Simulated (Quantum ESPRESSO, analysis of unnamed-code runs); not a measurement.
**Vibrations at H_O in MgO (Fm-3m) from displaced atoms (Quantum ESPRESSO)**

The cell holds 54 atoms: 27 Mg, 26 O and 1 H. Cell: a = 8.941 Å, b = 8.941 Å, c = 8.941 Å, α = 60.0°, β = 60.0°, γ = 60.0°. It derives from MgO. Nearest the centre at fractional (0.500, 0.500, 0.500): H28 at 0.01 Å, Mg35 at 2.20 Å, Mg33 at 2.20 Å, Mg51 at 2.20 Å, Mg47 at 2.20 Å, Mg29 at 2.21 Å, Mg45 at 2.21 Å, O16 at 2.95 Å. The cell carries charge +1.

* method: Quantum ESPRESSO plane-wave DFT, PBEsol, GBRV 1.5 PBEsol potentials; relaxation of all atoms of a defect supercell at fixed charge in a uniform background (and 2 further levels or steps)
* program: Quantum ESPRESSO 7.5 and analysis of the unnamed code runs 0.2.0
* settings of one run: cutoff 612.256 eV, 221 bands, valence H: 1.0, Mg: 10.0, O: 6.0 e, potential kinds H: us, Mg: us, O: us
* cost: 43 runs, 43 min in all on 4 MPI ranks of Intel Xeon Platinum 8175M at 2.50GHz (Skylake/Cascade Lake), shared host (the runs of this entry)
* notes: The cell carries charge +1 in a uniform background. Limits: harmonic modes at zero temperature, one cell at the zone centre, and PBEsol’s own bond lengths, which move frequencies by a few per cent; hydrogen in a bridge or a short hydrogen bond is strongly anharmonic, and modes on the outer displaced atoms depend on the cut.
* atoms displaced: 7
* highest modes: 953 (2 modes), 951, 443, 404 (3 modes) cm⁻¹
* highest mode lies on: H28, share 1.00

The highest mode lies at 953 cm⁻¹, with a share of 1.00 on H28. In the relaxed cell the nearest neighbours of H28 are Mg47 at 2.20 Å, Mg45 at 2.20 Å and Mg35 at 2.20 Å.

[Hosts, paths, dates, database ids (printed as entryN), source tags and the programs' standing remarks are cut or masked in the printed files.]
